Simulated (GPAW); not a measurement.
# ZnS: second-harmonic generation and kin

How strongly does ZnS double the frequency of light? The cell comes from an older database entry, whose edges can differ from later determinations, mostly by under a per cent.

Main program and level: GPAW 26.7.0; DFT, LDA, plane-wave PAW (GPAW data sets), scalar-relativistic, independent-particle second-harmonic generation.

Most raw output is cut from this account.

The database entry behind the starting cell differs from later determinations by our own check (about 0.1 % short), so it need not match the best structure at ambient conditions.

### 1. Set-up

Symmetry: F-43m, No. 216, cubic system. Conventional cell: a = 5.404 Å, b = 5.404 Å, c = 5.404 Å, α = 90.00°, β = 90.00°, γ = 90.00°. Zn has 4 S at 2.34 Å nearest. S has 4 Zn at 2.34 Å nearest. Farther neighbours and most contacts between anions are not listed.

### 2. Ground state

The self-consistent density comes first; it also tells whether there is a gap, which decides the occupations and the need for a Drude term.

This step: DFT, LDA, plane-wave PAW (GPAW data sets), scalar-relativistic, ground state (GPAW 26.7.0).

File gs.py:

```python
from ase import Atoms
from ase.dft.bandgap import bandgap
from gpaw import GPAW, PW, FermiDirac

atoms = Atoms(['Zn', 'S'],
              cell=[[0.000000000000, 2.702000000000, 2.702000000000],
                    [2.702000000000, 0.000000000000, 2.702000000000],
                    [2.702000000000, 2.702000000000, 0.000000000000]],
              scaled_positions=[[0.750000000000, 0.750000000000, 0.750000000000],
                                [0.000000000000, 0.000000000000, 0.000000000000]],
              pbc=[True, True, True])
atoms.calc = GPAW(mode=PW(400), xc='LDA', kpts={'size': (7, 7, 7), 'gamma': True},
                  occupations=FermiDirac(0.05), maxiter=150, txt='gs.txt')
print('energy (eV)', atoms.get_potential_energy())
print('Fermi level (eV)', atoms.calc.get_fermi_level())
print('valence electrons', atoms.calc.get_number_of_electrons())
print('gap (eV)', bandgap(atoms.calc, output=None)[0])
print('direct gap (eV)', bandgap(atoms.calc, direct=True, output=None)[0])
atoms.calc.write('gs.gpw')
```

Run with:

```console
$ OMP_NUM_THREADS=1 python gs.py
```

Wall time 4.2 s (1 thread of Arm Neoverse V2, shared host); peak memory 0.13 GiB.

This step gave:

| Item | Value |
| --- | --- |
| energy | -8.222 eV |
| Fermi energy | 4.392 eV |
| gap on the k-mesh | 1.859 eV |
| direct gap on the mesh | 1.859 eV |
| electrons | 18 |

There is a gap, 1.86 eV on this mesh (points off the mesh can give less).

### 3. Momentum matrix elements

Second-order sums need momentum matrix elements between all pairs of bands on a mesh that isn't folded by the point group.

This step: DFT, LDA, plane-wave PAW (GPAW data sets), scalar-relativistic, bands at fixed density, momentum matrix elements (GPAW 26.7.0).

File nlo.py:

```python
from ase.dft.bandgap import bandgap
from gpaw import GPAW, FermiDirac
from gpaw.nlopt.matrixel import make_nlodata

calc = GPAW('gs.gpw').fixed_density(kpts={'size': (10, 10, 10), 'gamma': False}, nbands=25, convergence={'bands': 19},
                                    occupations=FermiDirac(0.001), symmetry={'point_group': False, 'time_reversal': True}, txt='nlo.txt')
print('gap (eV)', bandgap(calc, output=None)[0])
print('direct gap (eV)', bandgap(calc, direct=True, output=None)[0])
print('top band over the Fermi level (eV)', min(calc.get_eigenvalues(kpt=k)[18] for k in range(len(calc.get_ibz_k_points()))) - calc.get_fermi_level())
calc.write('nlo.gpw', mode='all')
make_nlodata('nlo.gpw', ni=0, nf=19).write('mml.npz')
```

Run with:

```console
$ OMP_NUM_THREADS=1 python nlo.py
```

Wall time 2.2 min (1 thread); peak memory 0.4 GiB.

Read-outs, printed or worked out from the files:

```
direct gap on the mesh : 2.102 eV
```

### 4. Second-harmonic generation

χ(2) couples two photons to one and vanishes in a crystal with a centre of inversion.

This step: DFT, LDA, plane-wave PAW (GPAW data sets), scalar-relativistic, independent-particle second-harmonic generation (GPAW 26.7.0).

File shg.py:

```python
import numpy as np
from gpaw.mpi import world
from gpaw.nlopt.basic import NLOData
from gpaw.nlopt.shg import get_shg

nlodata = NLOData.load('mml.npz', comm=world)
w = np.linspace(0.05, 6, 121)
for pol in ['xyz']:
    x = get_shg(nlodata, freqs=w, eta=0.1, pol=pol, eshift=0, gauge='lg', out_name=f'shg_{pol}.npy')
    np.savetxt(f'shg_{pol}.txt', np.c_[w, x[1].real * 1e12, x[1].imag * 1e12], fmt='%.5g', header='eV, Re and Im chi(2) in pm/V')
```

Run with:

```console
$ OMP_NUM_THREADS=1 python shg.py
```

Run time: 17 s. Hardware: 1 thread; peak memory 0.1 GiB.

Numbers from this step:

- largest chi(2) component at low energy: 44.23 pm/V
- largest chi(2) at a resonance: 287.9 pm/V

|χ(2)(−2ω;ω,ω)|, xyz against pump photon energy:

```csv
pump photon energy (eV),"|χ(2)(−2ω;ω,ω)|, xyz (pm/V)"
0.2,44.9
0.4,47.3
0.6,52.2
0.8,61.6
1.0,78.0
1.2,73.3
1.4,74.2
1.6,78.8
1.8,110
2.0,117
2.2,129
2.4,118
2.6,105
2.8,179
3.0,221
3.2,215
3.4,287
3.6,159
3.8,257
4.0,120
4.2,79.9
4.4,65.4
4.6,72.7
4.8,54.0
5.0,58.7
5.2,53.5
5.4,36.4
5.6,92.7
5.8,47.5
6.0,48.5
```

### 5. Shift current

The shift current is the intrinsic part of the bulk photovoltaic effect.

This step: DFT, LDA, plane-wave PAW (GPAW data sets), scalar-relativistic, independent-particle shift current (GPAW 26.7.0).

File shift.py:

```python
import numpy as np
from gpaw.mpi import world
from gpaw.nlopt.basic import NLOData
from gpaw.nlopt.shift import get_shift

nlodata = NLOData.load('mml.npz', comm=world)
w = np.linspace(0.0, 8, 121)
for pol in ['xyz']:
    x = get_shift(nlodata, freqs=w, eta=0.2, pol=pol, eshift=0, Etol=0.01, out_name=f'shift_{pol}.npy')
    np.savetxt(f'shift_{pol}.txt', np.c_[w, x[1].real * 1e6], fmt='%.5g', header='eV, sigma in uA/V^2')
```

Run with:

```console
$ OMP_NUM_THREADS=1 python shift.py
```

Run time: 1.2 s. Hardware: 1 thread; peak memory 0.1 GiB.

This step gave:

| Property | Result |
| --- | --- |
| largest shift conductivity in size | 26.75 uA/V² |

The shift-current conductivity, xyz by photon energy:

```csv
photon energy (eV),"shift-current conductivity, xyz (uA/V²)"
0.0,0
0.2,-0.0298
0.4,-0.0606
0.6,-0.0935
0.8,-0.130
1.0,-0.172
1.2,-0.225
1.4,-0.295
1.6,-0.402
1.8,-0.606
2.0,-1.08
2.2,-1.40
2.4,-1.56
2.6,-2.28
2.8,-2.53
3.0,-2.72
3.2,-3.08
3.4,-4.01
3.6,-5.32
3.8,-5.83
4.0,-6.59
4.2,-7.88
4.4,-8.07
4.6,-5.58
4.8,-7.99
5.0,-11.9
5.2,-13.6
5.4,-19.1
5.6,-26.2
5.8,-25.9
6.0,-23.8
6.2,-22.3
6.4,-22.1
6.6,-21.5
6.8,-20.8
7.0,-19.4
7.2,-16.2
7.4,-18.6
7.6,-16.2
7.8,-16.6
8.0,-18.9
```

### 6. Broadening in the shift current, 0.2 eV

The broadening is typed; it stands in for lifetimes and for the finite mesh, and it sets peak heights.

shift.py is that of step 5.

Run with:

```console
$ OMP_NUM_THREADS=1 python shift.py
```

It took 1.4 s on 1 thread; peak memory 0.1 GiB.

Shift-current conductivity, xyz against photon energy:

(Unchanged from step 5.)

### 7. Results

| Quantity | Value |
| --- | --- |
| largest chi(2) component at low energy (second-harmonic generation, xyz) | 44.2 pm/V |
| largest shift conductivity in size (shift current) | 26.7 uA/V² |
| largest shift conductivity in size (broadening in the shift current, 0.2 eV) | 26.7 uA/V² |

In words: The largest component at low energy is 44.2 pm/V; the highest resonance of the components run reaches 288 pm/V on the program's fine grid, a height that hangs on mesh and broadening. Heights and fine structure depend on the k-mesh and the broadening typed. These are independent-particle sums without local fields or excitons, and a gap that is too small makes χ(2) too large. Second-order sums converge slowly in k, and this mesh is coarse, so single components can be off by a large factor.

[Machine, clock and banner lines and Python warnings are left out of the logs.]

[Logs are printed without paths, hosts, clocks, repeated set-up lines and the standing remarks that a program may print on its own settings, such as how far it seeks lower states.]

[Hosts, paths, dates, database ids (printed as entryN), source tags and the programs' standing remarks are cut or masked in the printed files.]
